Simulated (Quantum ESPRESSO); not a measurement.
# Angle-resolved view of monolayer H-MoS2, part 2 of 2

Aim: the bands that angle-resolved photoemission would see on monolayer H-MoS2, and the vacuum level.

From the literature, measured:
- Band energy, valence band maximum at K above that at Gamma: 0.16 eV (scanning tunnelling spectroscopy; monolayer grown on HOPG; 77 K; Difference of STS thresholds assigned to K and Gamma; monolayer on graphite). “Determination of band alignment in the single-layer MoS2/WSe2 heterojunction”, 2015, pmc:4518320.
- Spin–orbit splitting, valence band splitting at K: 144 meV (ARPES, EDC fit, hv=31 eV; MBE-grown epitaxial monolayer islands on graphene/Ir(111); 20 K; From a fit to the energy distribution curve at K; supported on graphene/Ir(111)). “Narrow photoluminescence peak of epitaxial MoS2 on graphene/Ir(111)”, 2018, arxiv:1809.01886.
- Band energy, valence band maximum at Gamma, energy below the Fermi level (onset): 1.8 eV (ARPES, He I; CVD monolayer on sapphire; relative to the Fermi level, so depends on sample doping; measured at Gamma, not the K-point band maximum). “Type‐I Energy Level Alignment at the PTCDA—Monolayer MoS2 Interface Promotes Resonance Energy Transfer and Luminescence Enhancement”, 2021, pmc:8224443.

Quantum ESPRESSO 7.5; DFT, PBEsol, plane waves, ultrasoft GBRV pseudopotentials, scalar-relativistic (the session's first sound run).

So far, gap on the k-mesh (eV): step 3 (relaxation) 1.62.

## Step 7: With spin–orbit coupling: self-consistent run

This step: DFT, PBEsol, plane waves, norm-conserving PseudoDojo pseudopotentials, with spin-orbit coupling (Quantum ESPRESSO 7.5).

Spin–orbit coupling splits and shifts levels of heavy atoms, so the bands are solved again with spinors.

scf.in

```
&control
  calculation = 'scf'
  prefix = 'pes'
  outdir = './tmp'
  pseudo_dir = './pp'
  tprnfor = .true.
/
&system
  ibrav = 0
  nat = 3
  ntyp = 2
  ecutwfc = 80.0
  ecutrho = 320.0
  occupations = 'smearing'
  nbnd = 42
  smearing = 'fd'
  degauss = 0.00147
  noncolin = .true.
  lspinorb = .true.
/
&electrons
  conv_thr = 1.8e-08
  mixing_beta = 0.3
  electron_maxstep = 120
  mixing_mode = 'local-TF'
/
ATOMIC_SPECIES
S 32.0600 S.upf
Mo 95.9500 Mo.upf
CELL_PARAMETERS angstrom
 3.168999940 0.000000000 0.000000000
 -1.584499970 2.744433170 0.000000000
 0.000000000 0.000000000 18.130295470
ATOMIC_POSITIONS crystal
S 0.666666670 0.333333330 0.585192230
Mo 0.333333330 0.666666670 0.500000000
S 0.666666670 0.333333330 0.414807770
K_POINTS automatic
12 12 1 0 0 0
```

Started as:

```console
> OMP_NUM_THREADS=1 mpirun -n 4 pw.x -nk 4 -in scf.in > scf.out
```

It took 68 s on 4 MPI ranks of AMD EPYC 9R45, shared host; 4.5 min of CPU time.

This step gave:

```
free energy       : -2514.5992 eV
Fermi energy      : 0.1751 eV
gap on the k-mesh : 1.617 eV
```

## Step 8: With spin–orbit coupling: planar potential

pp.in

```
&inputpp
  prefix = 'pes'
  outdir = './tmp'
  filplot = 'v.dat'
  plot_num = 11
/
```

average.in

```
1
v.dat
1.0
400
3
3.779
```

Started as:

```console
> OMP_NUM_THREADS=1 pp.x -in pp.in > pp.out
> OMP_NUM_THREADS=1 average.x < average.in > average.out
```

Run time: 2.4 s. Hardware: 1 MPI rank.

This step gave:

```
ionisation potential, upper face                                    : 5.943 eV
upper vacuum level less the lowest empty level (Kohn–Sham affinity) : 4.326 eV
ionisation potential, lower face                                    : 5.943 eV
```

From the valence-band maximum. The planar mean, electrostatic potential by z:

```
z (Å)  planar mean, electrostatic potential (eV)
    0                                       5.94
    1                                       5.94
    2                                       5.94
    3                                       5.94
    4                                       5.94
    5                                       5.92
    6                                       5.52
    7                                      -3.44
    8                                      -7.57
    9                                      -31.3
   10                                      -6.12
   11                                      -6.87
   12                                       5.31
   13                                       5.91
   14                                       5.94
   15                                       5.94
   16                                       5.94
   17                                       5.94
   18                                       5.94
```

## Step 9: With spin–orbit coupling

The bands are solved at chosen points on the fixed potential.

bands.in

```
&control
  calculation = 'bands'
  prefix = 'pes'
  outdir = './tmp'
  pseudo_dir = './pp'
  verbosity = 'high'
/
&system
  ibrav = 0
  nat = 3
  ntyp = 2
  ecutwfc = 80.0
  ecutrho = 320.0
  occupations = 'smearing'
  nbnd = 42
  smearing = 'fd'
  degauss = 0.00147
  noncolin = .true.
  lspinorb = .true.
/
&electrons
  conv_thr = 1.8e-08
  mixing_beta = 0.3
  electron_maxstep = 120
  mixing_mode = 'local-TF'
  diago_full_acc = .true.
/
ATOMIC_SPECIES
S 32.0600 S.upf
Mo 95.9500 Mo.upf
CELL_PARAMETERS angstrom
 3.168999940 0.000000000 0.000000000
 -1.584499970 2.744433170 0.000000000
 0.000000000 0.000000000 18.130295470
ATOMIC_POSITIONS crystal
S 0.666666670 0.333333330 0.585192230
Mo 0.333333330 0.666666670 0.500000000
S 0.666666670 0.333333330 0.414807770
K_POINTS crystal
61
 0.33333333 0.33333333 0.00000000 1
 0.31666667 0.31666667 0.00000000 1
 0.30000000 0.30000000 0.00000000 1
 0.28333333 0.28333333 0.00000000 1
 0.26666667 0.26666667 0.00000000 1
 0.25000000 0.25000000 0.00000000 1
 ! [... 53 more points ...]
 0.34166667 0.31666667 0.00000000 1
 0.33333333 0.33333333 0.00000000 1
```

Started as:

```console
> OMP_NUM_THREADS=1 mpirun -n 4 pw.x -nk 4 -in bands.in > bands.out
```

Elapsed: 2 min, on 4 MPI ranks; 8.1 min of CPU time.

Numbers from this step:

| Property | Result |
| --- | --- |
| gap on the path | 1.617 eV |
| least direct gap on the path | 1.617 eV |
| valence top on path | 1.00e-4 eV |

Electronic bands along the path, in eV, zero at the valence-band maximum; v1 is the highest filled band, c1 the lowest empty one:

| point | v4 | v3 | v2 | v1 | c1 | c2 | c3 | c4 |
| --- | --- | --- | --- | --- | --- | --- | --- | --- |
| K | -2.17 | -2.14 | -0.15 | 0.00 | 1.62 | 1.62 | 3.06 | 3.09 |
| halfway | -1.05 | -1.02 | -0.88 | -0.81 | 1.91 | 1.99 | 2.49 | 2.51 |
| Γ | -1.56 | -1.56 | 0.00 | 0.00 | 2.73 | 2.73 | 2.81 | 2.81 |
| halfway | -1.32 | -1.32 | -0.77 | -0.77 | 2.20 | 2.20 | 2.39 | 2.39 |
| M | -1.03 | -1.03 | -0.68 | -0.68 | 2.23 | 2.23 | 2.78 | 2.78 |
| halfway | -1.89 | -1.88 | -0.44 | -0.33 | 2.10 | 2.15 | 3.00 | 3.15 |
| K | -2.17 | -2.14 | -0.15 | 0.00 | 1.62 | 1.62 | 3.06 | 3.09 |

On this path the gap is direct, 1.62 eV, with the valence top at K and the conduction bottom at K.

## Step 10: Results

```json
{
 "ionisation potential": "5.96 eV",
 "electron affinity (Kohn–Sham)": "4.33 eV"
}
```

What this shows: The valence top of monolayer H-MoS2 lies 5.96 eV below the vacuum and the lowest empty level 4.33 eV without spin–orbit coupling (5.94 and 4.33 eV with it). The gap on the path is indirect, from Γ to K; with spin–orbit coupling it is direct at K, 1.62 eV. The scalar-relativistic gap is 0.78 eV wider than in the crystal as given, the usual direction, since the bands that disperse along the stacking narrow in few sheets; relaxation of the sheet may add to it. Against experiment, the valence top at K less that at Γ, with spin–orbit coupling, is 0.00 eV here and 0.16 eV measured (“Determination of band alignment in the single-layer MoS2/WSe2 heterojunction”, 2015, pmc:4518320), 0.16 eV lower in the calculation. Against experiment, the spin–orbit splitting of the valence top at K is 0.15 eV here and 0.14 eV measured (“Narrow photoluminescence peak of epitaxial MoS2 on graphene/Ir(111)”, 2018, arxiv:1809.01886), alike to 0.05 eV. The measured sheets lay on substrates, which the free-standing cell leaves out. The in-plane lattice is the parent's, not this functional's own, and band edges are sensitive to such strain. The affinity uses the Kohn–Sham gap, which is too small, so the true affinity is lower and the true ionisation potential usually higher.

[Logs are printed without paths, hosts, clocks, repeated set-up lines and the standing remarks that a program may print on its own settings, such as how far it seeks lower states.]

[Hosts, paths, dates, database ids (printed as entryN), source tags and the programs' standing remarks are cut or masked in the printed files.]

[Maps of the electrostatic potential energy from the unnamed code leave out the sawtooth potential of an applied field or a dipole correction, so their vacuum need not be flat; work functions include it.]
